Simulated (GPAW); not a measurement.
Two runs on KMgF3 (Pm-3m).

```xyz
5
Lattice="3.9859 0.0000 0.0000 0.0000 3.9859 0.0000 0.0000 0.0000 3.9859" Properties=species:S:1:pos:R:3 pbc="T T T"
K     1.9930    1.9930    1.9930
Mg    0.0000    0.0000    0.0000
F     1.9930    0.0000    0.0000
F     0.0000    1.9930    0.0000
F     0.0000    0.0000    1.9930
```

The cell and positions come from the Crystallography Open Database and are kept as given unless a step says otherwise.

The first (GPAW, G0W0 on PBE, PAW, 4×4×4 mesh, 135 bands, screening to 96 eV, Godby-Needs plasmon pole) moved the gap on the mesh from 7.33 eV to 11.07 eV.

**Question.** What gap does the second give (GPAW, one-shot HSE06 on PBE, PAW, 4×4×4 mesh, static)?

9.56 eV, that is −1.51 eV from the first. A hybrid holds a fixed share of exchange, and no screening is computed.

The 4×4×4 mesh is coarse for this cell, which bears on the long-range parts of exchange and screening.

Wall times in the study that this comes from, which may hold more runs than are used here (GPAW, KMgF3, 5 atoms, cutoff 600 eV), all on 4 MPI ranks of Arm Neoverse V1, shared host:

| run | level | k-mesh | bands | screening cutoff | frequencies | wall time |
| --- | --- | --- | --- | --- | --- | --- |
| SCF | PBE | 6×6×6 | – | – | – | 13 s |
| states at fixed density | PBE | 4×4×4 | 301 | – | – | 40 s |
| G0W0 | PBE | 4×4×4 | 135 | 96 eV | plasmon pole | 56 s |
| hybrid levels | HSE06 on PBE | 4×4×4 | – | – | – | 4.7 s |

Each time is that of one step. Some steps read the files of earlier runs, which need not all be listed here.

[Paths, hosts, dates, memory and timing lines, banners, echoed tables and standing remarks are left out of the program output.]

[Logs are printed without paths, hosts, clocks, repeated set-up lines and the standing remarks that a program may print on its own settings, such as how far it seeks lower states.]

[Runs of the session that timed out or met a known fault of the program may be left out.]

[Hosts, paths, dates, database ids (printed as entryN), source tags and the programs' standing remarks are cut or masked in the printed files.]
